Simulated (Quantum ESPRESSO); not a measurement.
**AlN under biaxial strain, [001] free**

How do the gap, the valleys and the masses of AlN change in a film strained to its substrate, grown along [001]? The cell was relaxed beforehand at this level; its volume lies 0.3 % over that of the starting entry.

Method: DFT PBEsol, scalar-relativistic, plane waves, GBRV ultrasoft pseudopotentials, in Quantum ESPRESSO 7.5.

Report form: the programs' logs are mostly left out.

The database entry behind the starting cell differs from later determinations by our own check (inner coordinate u about 0.002 short), so it need not match the best structure at ambient conditions.

## Step 1: The structure

It takes space group P6_3mc (No. 186, hexagonal). The conventional cell has a = 3.115 Å, b = 3.115 Å, c = 4.988 Å, α = 90.00°, β = 90.00°, γ = 120.00°. Al has 4 N at 1.89 to 1.90 Å nearest. N has 4 Al at 1.89 to 1.90 Å nearest. Farther neighbours and most contacts between anions are not listed.

## Step 2: Ground state

The ground state of the cell from which the strained cells are made.

scf.in

```
&control
   calculation = 'scf'
   prefix = 'x'
   outdir = './tmp'
   pseudo_dir = './pseudo'
   tprnfor = .true.
   tstress = .true.
/
&system
   ibrav = 0
   nat = 4
   ntyp = 2
   ecutwfc = 45.0
   ecutrho = 270.0
   occupations = 'fixed'
   nbnd = 10
/
&electrons
   conv_thr = 1.0d-12
   mixing_beta = 0.7
   electron_maxstep = 100
/
ATOMIC_SPECIES
 Al     26.9815  Al.upf
 N      14.0070  N.upf
CELL_PARAMETERS angstrom
     3.115056181    0.000000000    0.000000000
    -1.557528090    2.697717787    0.000000000
     0.000000000    0.000000000    4.988247743
ATOMIC_POSITIONS crystal
 Al     0.333333333   0.666666667  -0.000911579
 Al     0.666666667   0.333333333   0.499088421
 N      0.333333333   0.666666667   0.380911579
 N      0.666666667   0.333333333   0.880911579
K_POINTS automatic
 6 6 4 0 0 0
```

Started as:

```
$ OMP_NUM_THREADS=1 mpirun -n 4 pw.x -nk 4 -in scf.in > scf.out
```

It took 3.2 s on 4 MPI ranks of Arm Neoverse V2, shared host; peak memory 0.08 GiB.

A gap read on the k-mesh alone can miss the band edges.

This step gave:

* free energy: -733.9290 eV
* energy per atom: -183.4822 eV
* volume per atom: 10.48 Å³
* pressure: -0.002 GPa
* gap on the ground-state mesh: 4.074 eV

At this level the gap is 4.07 eV on the k-mesh of the self-consistent run, which can miss the band edges.

## Step 3: Cell, strain +0 %

The unstrained member of the series.

relax.in, as its differences from scf.in of step 2:

```diff
@@ -1,3 +1,3 @@
 &control
-   calculation = 'scf'
+   calculation = 'relax'
    prefix = 'x'
@@ -7,2 +7,5 @@
    tstress = .true.
+   forc_conv_thr = 1.5d-04
+   etot_conv_thr = 1.0d-06
+   nstep = 40
 /
@@ -14,9 +17,12 @@
    ecutrho = 270.0
-   occupations = 'fixed'
-   nbnd = 10
+   occupations = 'smearing'
+   smearing = 'gaussian'
+   degauss = 0.001
 /
 &electrons
-   conv_thr = 1.0d-12
+   conv_thr = 1.0d-10
    mixing_beta = 0.7
    electron_maxstep = 100
+/
+&ions
 /
```

Started as:

```
$ OMP_NUM_THREADS=1 mpirun -n 4 pw.x -nk 4 -in relax.in > relax.out
```

Wall time 2.8 s (4 MPI ranks); peak memory 0.08 GiB.

Hardly anything moved in the relaxation; the energy changed by under 0.2 meV an atom.

The pressure is 0.00 GPa.

## Step 4: Band edges, strain +0 %

Central differences along 13 directions give the curvature at each extremum. Two step lengths are used, which the caption names.

bands.in

```
&control
  verbosity = 'high'
   calculation = 'bands'
   prefix = 'x'
   outdir = './tmp'
   pseudo_dir = './pseudo'
/
&system
  nbnd = 18
   ibrav = 0
   nat = 4
   ntyp = 2
   ecutwfc = 45.0
   ecutrho = 270.0
   occupations = 'smearing'
   smearing = 'gaussian'
   degauss = 0.001
/
&electrons
  diago_full_acc = .true.
  diago_thr_init = 1.0d-9
   conv_thr = 1.0d-10
   mixing_beta = 0.7
   electron_maxstep = 100
/
ATOMIC_SPECIES
 Al     26.9815  Al.upf
 N      14.0070  N.upf
CELL_PARAMETERS angstrom
     3.115056181    0.000000000    0.000000000
    -1.557528090    2.697717787    0.000000000
     0.000000000    0.000000000    4.988247743
ATOMIC_POSITIONS crystal
 Al     0.333333333   0.666666667  -0.000911579
 Al     0.666666667   0.333333333   0.499088421
 N      0.333333333   0.666666667   0.380911579
 N      0.666666667   0.333333333   0.880911579
K_POINTS crystal
 212
   0.000000000  0.000000000  0.000000000 1
   0.003966213 -0.001983106  0.000000000 1
   0.000000000  0.003434841  0.000000000 1
   0.000000000  0.000000000  0.006351234 1
   0.002804536  0.001026531  0.000000000 1
   0.002804536 -0.003831067  0.000000000 1
   0.002804536 -0.001402268  0.004491001 1
   0.002804536 -0.001402268 -0.004491001 1
      [... 204 more points cut here ...]
```

Started as:

```
$ OMP_NUM_THREADS=1 mpirun -n 4 pw.x -nk 4 -in bands.in > bands.out
```

The job ended after 9.5 s (4 MPI ranks; peak memory 0.09 GiB; 37 s of CPU time).

Principal masses from central differences at 0.008 and 0.03 1/Å; none where several bands meet, where no mass tensor could be fitted or where the gap at the point is too small for a parabola; 0.04 and 0.08 1/Å away from Γ, extrapolated to zero step, since the plane-wave count jumps with k. Band extrema:

```tsv
band	point	k1	k2	k3	valleys in the zone	degeneracy	E - E_VBM (eV)	direct gap there (eV)	m1 (m_e)	m2 (m_e)	m3 (m_e)	DOS mass of one valley (m_e)	conductivity mass (m_e)	non-parabolicity (1/eV)
conduction	Γ	0	0	0	1	1	4.074	4.074	0.287	0.299	0.299	0.295	0.295	-
conduction	(0,0.5,0.34)	0	0.5	0.3369	6	1	4.796	5.907	0.392	0.432	0.832	0.521	0.495	-
conduction	K	0.3333	0.3333	0	2	1	4.878	7.319	0.39	0.631	0.631	0.538	0.523	-
valence	Γ	0	0	0	1	1	0	4.074	0.241	4.43	4.43	1.68	0.651	-
```

The gap is 4.074 eV.

## Step 5: Cell, strain -0.5 %

The strain in the plane is imposed. The free axis is adjusted in a few runs until its stress vanishes, with the ions relaxed where symmetry leaves them free; the last run is shown.

The cell differs from the one that the last finished run ended in (a 3.115 → 3.099 Å, b 3.115 → 3.099 Å, c 4.988 → 5.003 Å).

Changes to relax.in since step 3:

```diff
@@ -32,5 +32,5 @@
 CELL_PARAMETERS angstrom
-     3.115056181    0.000000000    0.000000000
-    -1.557528090    2.697717787    0.000000000
-     0.000000000    0.000000000    4.988247743
+     3.099480900    0.000000000    0.000000000
+    -1.549740450    2.684229198    0.000000000
+     0.000000000    0.000000000    5.003212486
 ATOMIC_POSITIONS crystal
```

Started as:

```
$ OMP_NUM_THREADS=1 mpirun -n 4 pw.x -nk 4 -in relax.in > relax.out
```

It took 5.4 s on 4 MPI ranks; peak memory 0.17 GiB; 21 s of CPU time.

No atom moved by 0.005 Å in the relaxation.

With a free strain of +0.30 %, built into this cell, the stress on the free axis is gone.

## Step 6: Band edges, strain -0.5 %

bands.in

```
&control
  verbosity = 'high'
   calculation = 'bands'
   prefix = 'x'
   outdir = './tmp'
   pseudo_dir = './pseudo'
/
&system
  nbnd = 18
   ibrav = 0
   nat = 4
   ntyp = 2
   ecutwfc = 45.0
   ecutrho = 270.0
   occupations = 'smearing'
   smearing = 'gaussian'
   degauss = 0.001
/
&electrons
  diago_full_acc = .true.
  diago_thr_init = 1.0d-9
   conv_thr = 1.0d-10
   mixing_beta = 0.7
   electron_maxstep = 100
/
ATOMIC_SPECIES
 Al     26.9815  Al.upf
 N      14.0070  N.upf
CELL_PARAMETERS angstrom
     3.099480900    0.000000000    0.000000000
    -1.549740450    2.684229198    0.000000000
     0.000000000    0.000000000    5.003212486
ATOMIC_POSITIONS crystal
 Al     0.333333333   0.666666667  -0.000166890
 Al     0.666666667   0.333333333   0.499833110
 N      0.333333333   0.666666667   0.380166890
 N      0.666666667   0.333333333   0.880166890
K_POINTS crystal
 106
   0.000000000  0.000000000  0.000000000 1
   0.003946382 -0.001973191  0.000000000 1
   0.000000000  0.003417667  0.000000000 1
   0.000000000  0.000000000  0.006370288 1
   0.002790513  0.001021399  0.000000000 1
   0.002790513 -0.003811912  0.000000000 1
   0.002790513 -0.001395257  0.004504474 1
   0.002790513 -0.001395257 -0.004504474 1
      [... 98 more points cut here ...]
```

Started as:

```
$ OMP_NUM_THREADS=1 mpirun -n 4 pw.x -nk 4 -in bands.in > bands.out
```

It took 5.2 s on 4 MPI ranks; peak memory 0.17 GiB; 21 s of CPU time.

Principal masses from central differences at 0.008 and 0.03 1/Å; none where several bands meet, where no mass tensor could be fitted or where the gap at the point is too small for a parabola; 0.04 and 0.08 1/Å away from Γ, extrapolated to zero step, since the plane-wave count jumps with k. Band extrema:

```tsv
band	point	k1	k2	k3	valleys in the zone	degeneracy	E - E_VBM (eV)	direct gap there (eV)	m1 (m_e)	m2 (m_e)	m3 (m_e)	DOS mass of one valley (m_e)	conductivity mass (m_e)	non-parabolicity (1/eV)
conduction	Γ	0	0	0	1	1	4.176	4.176	0.285	0.304	0.304	0.298	0.297	-
valence	Γ	0	0	0	1	1	0	4.176	0.24	5.07	5.08	1.84	0.659	-
```

The gap is 4.176 eV, +102 meV against the first member of the series.

## Step 7: Cell, strain +0.5 %

The cell differs from the one that the last finished run ended in (a 3.099 → 3.131 Å, b 3.099 → 3.131 Å, c 5.003 → 4.973 Å).

Changes to relax.in since step 5:

```diff
@@ -32,5 +32,5 @@
 CELL_PARAMETERS angstrom
-     3.099480900    0.000000000    0.000000000
-    -1.549740450    2.684229198    0.000000000
-     0.000000000    0.000000000    5.003212486
+     3.130631462    0.000000000    0.000000000
+    -1.565315731    2.711206376    0.000000000
+     0.000000000    0.000000000    4.973283000
 ATOMIC_POSITIONS crystal
```

Started as:

```
$ OMP_NUM_THREADS=1 mpirun -n 4 pw.x -nk 4 -in relax.in > relax.out
```

The job ended after 5.7 s (4 MPI ranks; peak memory 0.18 GiB).

Hardly anything moved in the relaxation; the energy changed by under 0.2 meV an atom.

With a free strain of -0.30 %, built into this cell, the stress on the free axis is gone.

## Step 8: Band edges, strain +0.5 %

bands.in

```
&control
  verbosity = 'high'
   calculation = 'bands'
   prefix = 'x'
   outdir = './tmp'
   pseudo_dir = './pseudo'
/
&system
  nbnd = 18
   ibrav = 0
   nat = 4
   ntyp = 2
   ecutwfc = 45.0
   ecutrho = 270.0
   occupations = 'smearing'
   smearing = 'gaussian'
   degauss = 0.001
/
&electrons
  diago_full_acc = .true.
  diago_thr_init = 1.0d-9
   conv_thr = 1.0d-10
   mixing_beta = 0.7
   electron_maxstep = 100
/
ATOMIC_SPECIES
 Al     26.9815  Al.upf
 N      14.0070  N.upf
CELL_PARAMETERS angstrom
     3.130631462    0.000000000    0.000000000
    -1.565315731    2.711206376    0.000000000
     0.000000000    0.000000000    4.973283000
ATOMIC_POSITIONS crystal
 Al     0.333333333   0.666666667  -0.001648639
 Al     0.666666667   0.333333333   0.498351361
 N      0.333333333   0.666666667   0.381648639
 N      0.666666667   0.333333333   0.881648639
K_POINTS crystal
 106
   0.000000000  0.000000000  0.000000000 1
   0.003986044 -0.001993022  0.000000000 1
   0.000000000  0.003452015  0.000000000 1
   0.000000000  0.000000000  0.006332181 1
   0.002818559  0.001031664  0.000000000 1
   0.002818559 -0.003850223  0.000000000 1
   0.002818559 -0.001409279  0.004477528 1
   0.002818559 -0.001409279 -0.004477528 1
      [... 98 more points cut here ...]
```

Started as:

```
$ OMP_NUM_THREADS=1 mpirun -n 4 pw.x -nk 4 -in bands.in > bands.out
```

It took 5.3 s on 4 MPI ranks; peak memory 0.18 GiB; 21 s of CPU time.

Principal masses from central differences at 0.008 and 0.03 1/Å; none where several bands meet, where no mass tensor could be fitted or where the gap at the point is too small for a parabola; 0.04 and 0.08 1/Å away from Γ, extrapolated to zero step, since the plane-wave count jumps with k. Band extrema:

```tsv
band	point	k1	k2	k3	valleys in the zone	degeneracy	E - E_VBM (eV)	direct gap there (eV)	m1 (m_e)	m2 (m_e)	m3 (m_e)	DOS mass of one valley (m_e)	conductivity mass (m_e)	non-parabolicity (1/eV)
conduction	Γ	0	0	0	1	1	3.973	3.973	0.287	0.295	0.295	0.292	0.292	-
valence	Γ	0	0	0	1	1	0	3.973	0.241	4	4	1.57	0.645	-
```

The gap is 3.973 eV, -101 meV against the first member of the series.

## Step 9: Cell, strain -1 %

The cell differs from the one that the last finished run ended in (a 3.131 → 3.084 Å, b 3.131 → 3.084 Å, c 4.973 → 5.017 Å).

Changes to relax.in since step 7:

```diff
@@ -32,5 +32,5 @@
 CELL_PARAMETERS angstrom
-     3.130631462    0.000000000    0.000000000
-    -1.565315731    2.711206376    0.000000000
-     0.000000000    0.000000000    4.973283000
+     3.083905620    0.000000000    0.000000000
+    -1.541952810    2.670740610    0.000000000
+     0.000000000    0.000000000    5.017394759
 ATOMIC_POSITIONS crystal
```

Started as:

```
$ OMP_NUM_THREADS=1 mpirun -n 4 pw.x -nk 4 -in relax.in > relax.out
```

Run time: 5.5 s. Hardware: 4 MPI ranks; peak memory 0.18 GiB; 22 s of CPU time.

Relaxation path:

```tsv
step	energy less that of the first step (eV)	largest force (eV/Å)
1	0.0000	0.1863
2	-0.0021	0.0913
3	-0.0028	0.0039
4	-0.0028	0.0001
```

Final coordinates:

```xyz
4
Lattice="3.0839 0.0000 0.0000 -1.5420 2.6707 0.0000 0.0000 0.0000 5.0174" Properties=species:S:1:pos:R:3 pbc="T T T"
Al    0.0000    1.7805    0.0028
Al    1.5420    0.8902    2.5115
N     0.0000    1.7805    1.9038
N     1.5420    0.8902    4.4125
```

With a free strain of +0.58 %, built into this cell, the stress on the free axis is gone.

## Step 10: Band edges, strain -1 %

bands.in

```
&control
  verbosity = 'high'
   calculation = 'bands'
   prefix = 'x'
   outdir = './tmp'
   pseudo_dir = './pseudo'
/
&system
  nbnd = 18
   ibrav = 0
   nat = 4
   ntyp = 2
   ecutwfc = 45.0
   ecutrho = 270.0
   occupations = 'smearing'
   smearing = 'gaussian'
   degauss = 0.001
/
&electrons
  diago_full_acc = .true.
  diago_thr_init = 1.0d-9
   conv_thr = 1.0d-10
   mixing_beta = 0.7
   electron_maxstep = 100
/
ATOMIC_SPECIES
 Al     26.9815  Al.upf
 N      14.0070  N.upf
CELL_PARAMETERS angstrom
     3.083905620    0.000000000    0.000000000
    -1.541952810    2.670740610    0.000000000
     0.000000000    0.000000000    5.017394759
ATOMIC_POSITIONS crystal
 Al     0.333333333   0.666666667   0.000556754
 Al     0.666666667   0.333333333   0.500556754
 N      0.333333333   0.666666667   0.379443246
 N      0.666666667   0.333333333   0.879443246
K_POINTS crystal
 106
   0.000000000  0.000000000  0.000000000 1
   0.003926551 -0.001963275  0.000000000 1
   0.000000000  0.003400493  0.000000000 1
   0.000000000  0.000000000  0.006388345 1
   0.002776491  0.001016266  0.000000000 1
   0.002776491 -0.003792757  0.000000000 1
   0.002776491 -0.001388245  0.004517242 1
   0.002776491 -0.001388245 -0.004517242 1
      [... 98 more points cut here ...]
```

Started as:

```
$ OMP_NUM_THREADS=1 mpirun -n 4 pw.x -nk 4 -in bands.in > bands.out
```

Wall time 5 s (4 MPI ranks); peak memory 0.18 GiB.

Principal masses from central differences at 0.008 and 0.03 1/Å; none where several bands meet, where no mass tensor could be fitted or where the gap at the point is too small for a parabola; 0.04 and 0.08 1/Å away from Γ, extrapolated to zero step, since the plane-wave count jumps with k. Band extrema:

```tsv
band	point	k1	k2	k3	valleys in the zone	degeneracy	E - E_VBM (eV)	direct gap there (eV)	m1 (m_e)	m2 (m_e)	m3 (m_e)	DOS mass of one valley (m_e)	conductivity mass (m_e)	non-parabolicity (1/eV)
conduction	Γ	0	0	0	1	1	4.277	4.277	0.284	0.309	0.309	0.3	0.3	-
valence	Γ	0	0	0	1	1	0	4.277	0.241	7.03	7.03	2.28	0.676	-
```

The gap is 4.277 eV, +203 meV against the first member of the series.

## Step 11: Cell, strain +1 %

The cell differs from the one that the last finished run ended in (a 3.084 → 3.146 Å, b 3.084 → 3.146 Å, c 5.017 → 4.958 Å).

Changes to relax.in since step 9:

```diff
@@ -32,5 +32,5 @@
 CELL_PARAMETERS angstrom
-     3.083905620    0.000000000    0.000000000
-    -1.541952810    2.670740610    0.000000000
-     0.000000000    0.000000000    5.017394759
+     3.146206743    0.000000000    0.000000000
+    -1.573103371    2.724694965    0.000000000
+     0.000000000    0.000000000    4.957653157
 ATOMIC_POSITIONS crystal
```

Started as:

```
$ OMP_NUM_THREADS=1 mpirun -n 4 pw.x -nk 4 -in relax.in > relax.out
```

The job ended after 5.6 s (4 MPI ranks; peak memory 0.19 GiB).

With a free strain of -0.61 %, built into this cell, the stress on the free axis is gone.

## Step 12: Band edges, strain +1 %

bands.in

```
&control
  verbosity = 'high'
   calculation = 'bands'
   prefix = 'x'
   outdir = './tmp'
   pseudo_dir = './pseudo'
/
&system
  nbnd = 18
   ibrav = 0
   nat = 4
   ntyp = 2
   ecutwfc = 45.0
   ecutrho = 270.0
   occupations = 'smearing'
   smearing = 'gaussian'
   degauss = 0.001
/
&electrons
  diago_full_acc = .true.
  diago_thr_init = 1.0d-9
   conv_thr = 1.0d-10
   mixing_beta = 0.7
   electron_maxstep = 100
/
ATOMIC_SPECIES
 Al     26.9815  Al.upf
 N      14.0070  N.upf
CELL_PARAMETERS angstrom
     3.146206743    0.000000000    0.000000000
    -1.573103371    2.724694965    0.000000000
     0.000000000    0.000000000    4.957653157
ATOMIC_POSITIONS crystal
 Al     0.333333333   0.666666667  -0.002406524
 Al     0.666666667   0.333333333   0.497593476
 N      0.333333333   0.666666667   0.382406524
 N      0.666666667   0.333333333   0.882406524
K_POINTS crystal
 106
   0.000000000  0.000000000  0.000000000 1
   0.004005875 -0.002002937  0.000000000 1
   0.000000000  0.003469189  0.000000000 1
   0.000000000  0.000000000  0.006312280 1
   0.002832581  0.001036797  0.000000000 1
   0.002832581 -0.003869378  0.000000000 1
   0.002832581 -0.001416291  0.004463456 1
   0.002832581 -0.001416291 -0.004463456 1
      [... 98 more points cut here ...]
```

Started as:

```
$ OMP_NUM_THREADS=1 mpirun -n 4 pw.x -nk 4 -in bands.in > bands.out
```

Elapsed: 5.1 s, on 4 MPI ranks; peak memory 0.19 GiB.

Principal masses from central differences at 0.008 and 0.03 1/Å; none where several bands meet, where no mass tensor could be fitted or where the gap at the point is too small for a parabola; 0.04 and 0.08 1/Å away from Γ, extrapolated to zero step, since the plane-wave count jumps with k. Band extrema:

```tsv
band	point	k1	k2	k3	valleys in the zone	degeneracy	E - E_VBM (eV)	direct gap there (eV)	m1 (m_e)	m2 (m_e)	m3 (m_e)	DOS mass of one valley (m_e)	conductivity mass (m_e)	non-parabolicity (1/eV)
conduction	Γ	0	0	0	1	1	3.872	3.872	0.288	0.291	0.291	0.29	0.29	-
valence	Γ	0	0	0	1	1	0	3.872	0.243	3.68	3.68	1.49	0.643	-
```

The gap is 3.872 eV, -203 meV against the first member of the series.

## Step 13: Cell, strain -1.5 %

The cell differs from the one that the last finished run ended in (a 3.146 → 3.068 Å, b 3.146 → 3.068 Å, c 4.958 → 5.031 Å).

Changes to relax.in since step 11:

```diff
@@ -32,5 +32,5 @@
 CELL_PARAMETERS angstrom
-     3.146206743    0.000000000    0.000000000
-    -1.573103371    2.724694965    0.000000000
-     0.000000000    0.000000000    4.957653157
+     3.068330339    0.000000000    0.000000000
+    -1.534165169    2.657252021    0.000000000
+     0.000000000    0.000000000    5.031400976
 ATOMIC_POSITIONS crystal
```

Started as:

```
$ OMP_NUM_THREADS=1 mpirun -n 4 pw.x -nk 4 -in relax.in > relax.out
```

Elapsed: 5.6 s, on 4 MPI ranks; peak memory 0.19 GiB; 22 s of CPU time.

With a free strain of +0.86 %, built into this cell, the stress on the free axis is gone.

## Step 14: Band edges, strain -1.5 %

bands.in

```
&control
  verbosity = 'high'
   calculation = 'bands'
   prefix = 'x'
   outdir = './tmp'
   pseudo_dir = './pseudo'
/
&system
  nbnd = 18
   ibrav = 0
   nat = 4
   ntyp = 2
   ecutwfc = 45.0
   ecutrho = 270.0
   occupations = 'smearing'
   smearing = 'gaussian'
   degauss = 0.001
/
&electrons
  diago_full_acc = .true.
  diago_thr_init = 1.0d-9
   conv_thr = 1.0d-10
   mixing_beta = 0.7
   electron_maxstep = 100
/
ATOMIC_SPECIES
 Al     26.9815  Al.upf
 N      14.0070  N.upf
CELL_PARAMETERS angstrom
     3.068330339    0.000000000    0.000000000
    -1.534165169    2.657252021    0.000000000
     0.000000000    0.000000000    5.031400976
ATOMIC_POSITIONS crystal
 Al     0.333333333   0.666666667   0.001282443
 Al     0.666666667   0.333333333   0.501282443
 N      0.333333333   0.666666667   0.378717557
 N      0.666666667   0.333333333   0.878717557
K_POINTS crystal
 106
   0.000000000  0.000000000  0.000000000 1
   0.003906720 -0.001953360  0.000000000 1
   0.000000000  0.003383318  0.000000000 1
   0.000000000  0.000000000  0.006406179 1
   0.002762468  0.001011133  0.000000000 1
   0.002762468 -0.003773601  0.000000000 1
   0.002762468 -0.001381234  0.004529852 1
   0.002762468 -0.001381234 -0.004529852 1
      [... 98 more points cut here ...]
```

Started as:

```
$ OMP_NUM_THREADS=1 mpirun -n 4 pw.x -nk 4 -in bands.in > bands.out
```

Elapsed: 5 s, on 4 MPI ranks; peak memory 0.19 GiB.

Principal masses from central differences at 0.008 and 0.03 1/Å; none where several bands meet, where no mass tensor could be fitted or where the gap at the point is too small for a parabola; 0.04 and 0.08 1/Å away from Γ, extrapolated to zero step, since the plane-wave count jumps with k. Band extrema:

```tsv
band	point	k1	k2	k3	valleys in the zone	degeneracy	E - E_VBM (eV)	direct gap there (eV)	m1 (m_e)	m2 (m_e)	m3 (m_e)	DOS mass of one valley (m_e)	conductivity mass (m_e)	non-parabolicity (1/eV)
conduction	Γ	0	0	0	1	1	4.379	4.379	0.282	0.314	0.314	0.303	0.303	-
valence	Γ	0	0	0	1	1	0	4.379	-	-	-	-	-	-
```

The gap is 4.379 eV, +304 meV against the first member of the series. An edge has no usable curvature at the listed point, so the true extremum may lie a little off it.

[end of part 1 of 2]

[Launcher and loader lines and one remark on files are left out of these logs.]

[Logs are printed without paths, hosts, clocks, repeated set-up lines and the standing remarks that a program may print on its own settings, such as how far it seeks lower states.]

[Hosts, paths, dates, database ids (printed as entryN), source tags and the programs' standing remarks are cut or masked in the printed files.]
